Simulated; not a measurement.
# The vacancy V_Ca in CaO (Fm-3m) at charge −2, part 2 of 2

Wanted: the geometry of V_Ca at charge −2 in CaO (Fm-3m), and the states that it brings. We take a cell of 54 host atoms with 1 Ca taken out.

Plane-wave PAW DFT, r2SCAN; relaxation and single points of a defect supercell at fixed charge in a uniform background.

So far: Starting point; Relaxing the atoms, r2SCAN.

## Step 3: Single point on the relaxed structure

Level of this step: plane-wave PAW DFT, r2SCAN; single point of a charged defect supercell on the structure relaxed with r2SCAN; PAW set soft_1.

Defect states can disperse in a cell of this size, so the energy is taken again at a 2×2×2 shifted mesh, on the relaxed structure. This run also reports how far each state near the gap is spread.

The sampling is now a 2×2×2 shifted mesh.

qm2.point/input.yaml

```yaml
crystal:
  checkpoint: "../qm2.relax.run"
  host: checkpoint
total_charge: -2
basis:
  ecutwfc: 500
  xc_grid: 2
hamiltonian:
  xc: r2scan
  pseudopotentials: { kind: paw, paw: { folder: soft_1 } }
kpoints:
  mp_grid: { grid: [2, 2, 2], shift: [0.5, 0.5, 0.5] }
scf:
  occupations: { method: fermi_dirac, width: 0.01 }
  max_iter: 80
output:
  forces: true
  eigenvalues: true
  charged_corrections:
    epsilon: 3.85
    static_epsilon: 16.67
    defect_position: [0.666667, 0.666667, 0.333333]
  eigenstates: { localisation: true }
  populations: true
checkpoint:
  read: "../qm2.relax.run"
  write: "../qm2.point.run"
  compress: false
  write_wavefunctions: false
  write_every: 100000
```

Run with:

```sh
dft run input.yaml --threads 4 --pin off --max-ram 15073MiB --backend cpu --events-out ev --progress --plain --runs-dir out
```

Numbers of over 12 decimals in the logs are rounded to 6 here.

What it wrote:

```text
[...]
crystal.checkpoint: the structure is that of <dir>, a `relax` run, at its step 4: its result, under r2scan at a charge of -2 e; 53 atoms read, 0 with a starting moment; crystal.structure_sha256 for this input is
[...]
Crystal: 53 atoms, lattice volume = 778.345 Å³
Basis set: ecut = 500 eV, 19795 PW (Γ), exchange–correlation on 160×160×160 points (8 copies of the dense FFT grid, shifted against one another)
Bands: 265, of which v1, the nominal top of the filled ones, is band 212 counted from 1 (211 counted from 0)
Symmetry: 1 space group operations
[...]
k-points: 4 of 8 (time reversal used)
[...]
SCF iter   6: F=-62795.964857 eV  HF=-62795.964857 eV  |F-HF|=1.72e-9  |Δ(HF+E_count)|=   1.29e-7  Δρ=1.44e-6  dr2=1.20e-8  dr2_τ=2.15e-9  ethr=2.36e-11  ⟨swp⟩=19.2  Hψ=6109  notcnv=0
SCF 1 converged in 6 iterations: F = -62795.964857 eV  dr2 = 1.20e-8
[...]
SCF converged after 6 iterations
Free energy (F): -62795.964857 eV
[...]
Internal energy: -62795.964857 eV  (E = F + TS)
E sigma→0 (E₀):  -62795.964857 eV
Fermi energy:    8.871197 eV
[...]
--- Forces (eV/Å), atoms counted from 1 ---
  atom   1  Ca    -0.00196704     0.00006302     0.00506082
  atom   2  O     -0.00218282    -0.00232008     0.00157265
  [... 18 atoms left out ...]
  atom  21  Ca    -0.00752178    -0.00164397    -0.00044034
  [... 6 atoms left out ...]
  atom  28  O      0.00684148     0.00194911     0.01658223
  [... 3 atoms left out ...]
  atom  32  O      0.00540795     0.01066213    -0.00348283
  [... 1 atom left out ...]
  atom  34  O     -0.01856198     0.00153379    -0.01316410
  atom  35  Ca    -0.00044012    -0.00086699     0.00039472
  [... 3 atoms left out ...]
  atom  39  Ca    -0.00017304     0.00303321     0.00966500
  [... 4 atoms left out ...]
  atom  44  O      0.02238920     0.00097968    -0.00316287
  [... 1 atom left out ...]
  atom  46  O     -0.00319166    -0.01260135    -0.00429634
  [... 3 atoms left out ...]
  atom  50  O     -0.00700425    -0.00111318    -0.01781696
  [... 1 atom left out ...]
  atom  52  Ca    -0.00073175     0.00449718     0.00022002
  [... 1 atom left out ...]
  max |Σ_I F_I| component: 2.95e-2 eV/Å
--- Charged-cell corrections in eV (Makov–Payne, q = -2.000 e, ε = 3.850 of the electrons, 16.670 with the ions) ---
[...]
E_corr1          = +2.348749  (monopole, q²α_M/2εL)
  F Makov-Payne    = n/a  (the rows are of the electrons' constant alone; dft place-levels tells what screens the charge)
[...]
--- Band table (eV) ---
[...]
[... further k-points left out ...]
--- Löwdin populations: 53 sites ---
  site symbol       q [e]
     0     Ca      8.3470
     1      O      7.3697
  [... 18 atoms left out ...]
    20     Ca      8.3413
  [... 6 atoms left out ...]
    27      O      7.3774
  [... 3 atoms left out ...]
    31      O      7.3773
  [... 1 atom left out ...]
    33      O      7.3774
    34     Ca      8.3413
  [... 3 atoms left out ...]
    38     Ca      8.3411
  [... 4 atoms left out ...]
    43      O      7.3774
  [... 1 atom left out ...]
    45      O      7.3774
  [... 3 atoms left out ...]
    49      O      7.3774
  [... 1 atom left out ...]
    51     Ca      8.3412
  [... 1 atom left out ...]
  spilling = 0.018798 (of n_electrons = 424.000000)
```

Run time: 83 s. Hardware: 4 threads of Arm Neoverse V2, shared host; peak memory 4.8 GiB; 5.4 min of CPU time.

Reading the cycles: dr2 is the Hartree energy of the density residual (eV), the measure of convergence; HF is the Harris–Foulkes estimate of the energy, which meets the free energy F at convergence.

Under r2SCAN at a 2×2×2 shifted mesh the largest force component on this structure is 0.02 eV/Å.

From eigenstates.tsv, first k-point; energies on the run's zero. The participation number counts the atoms that a state is spread over, of 53; bands count from 0.

```
spin  band  energy (eV)  occupation  participation  largest share on  share
both   206        6.310        2.00           18.8               O44   0.07
both   207        6.422        2.00           11.1               O44   0.18
both   208        6.422        2.00           11.1               O32   0.17
both   209        6.442        2.00           17.3               O28   0.09
both   210        6.643        2.00           11.7               O34   0.17
both   211        6.643        2.00           11.7               O32   0.15
both   212       11.266        0.00           41.6               Ca5   0.04
both   213       11.314        0.00           42.1               Ca5   0.04
both   214       11.314        0.00           42.1               Ca5   0.04
both   215       11.822        0.00           41.5               Ca7   0.04
both   216       11.830        0.00           42.4               Ca7   0.04
```

Under r2SCAN at the first k-point of a 2×2×2 shifted mesh, the highest filled state is spread over 12 of 53 atoms, and the lowest empty one, 4.62 eV above it, is spread over 42 of 53 atoms.

Löwdin populations of the atoms near the centre, and their excess over far atoms of the same element, which can also hold differences between inequivalent host sites (the log counts sites from 0):

```
atom  distance from the centre (Å)  electrons  excess
 O34                          2.62      7.377   0.007
 O50                          2.63      7.377   0.007
 O32                          2.63      7.377   0.007
 O46                          2.63      7.377   0.007
 O28                          2.64      7.377   0.007
 O44                          2.64      7.377   0.007
Ca39                          3.36      8.341  -0.005
Ca52                          3.36      8.341  -0.005
```

From the caveats of place-levels on the r2SCAN run of this state at a 2×2×2 shifted mesh, each cut to its opening words:

- charge −2: it parts from the run at its places by a charge that spreads by about 3.8 Å along one vector (1.5 Å or more is wide), by its potential at epsilon 3.85, taken [...]
- charge −2: its alignment with the host at atomic sites is doubtful: the cell is too small to show whether the defect's potential has decayed: take a larger one

## Step 4: Outcome

```json
{
 "charge": "−2",
 "total moment": "none, the run has no spin polarisation",
 "energy gained in the first finished relaxation of this state as set up": "2.38 eV, from the randomly displaced start",
 "largest displacement from the ideal sites": "0.20 Å",
 "atoms nearest to the centre": "O 2.62, O 2.63, O 2.63, O 2.63, O 2.64, O 2.64 Å",
 "highest filled state at the first k-point": "spread over 12 of 53 atoms",
 "lowest empty state at the first k-point": "4.62 eV above it, spread over 42 of 53 atoms"
}
```

**Reading.** At charge −2 the cell relaxes by 2.38 eV from its start (a figure that depends in part on that start) in its first finished relaxation; after the last one (r2SCAN) atoms stand up to 0.20 Å from the ideal sites; at the first k-point the highest filled state is spread over 12 of 53 atoms and the lowest empty one lies 4.62 eV above it. place-levels (r2SCAN) holds charge −2 at 0 μB, and puts (−1/−2) at 0.38 eV above the valence top, with a gap of 4.20 eV. The energy fell by 2.383 eV from the randomly displaced start; against the sites as typed, O44 ends farthest off, by 0.20 Å, once the mean shift is taken out. Against a neutral run at the same places, place-levels reads the difference in charge as wide (3.77 Å where it is widest against the cell, wide from 1.46 Å); the carrier so read can be that of either run. Keep in mind: r2SCAN makes the gap too small and tends to spread out bound carriers.

[Logs are printed without paths, hosts, clocks, repeated set-up lines and the standing remarks that a program may print on its own settings, such as how far it seeks lower states.]

[Hosts, paths, dates, database ids (printed as entryN), source tags and the programs' standing remarks are cut or masked in the printed files.]

[A defect's name tells the site on which it was built; relaxed atoms can leave that site.]

[For some hosts the program warned that the k-mesh of the response run may be too coarse for force constants and the static dielectric constant; such warnings are not shown here.]
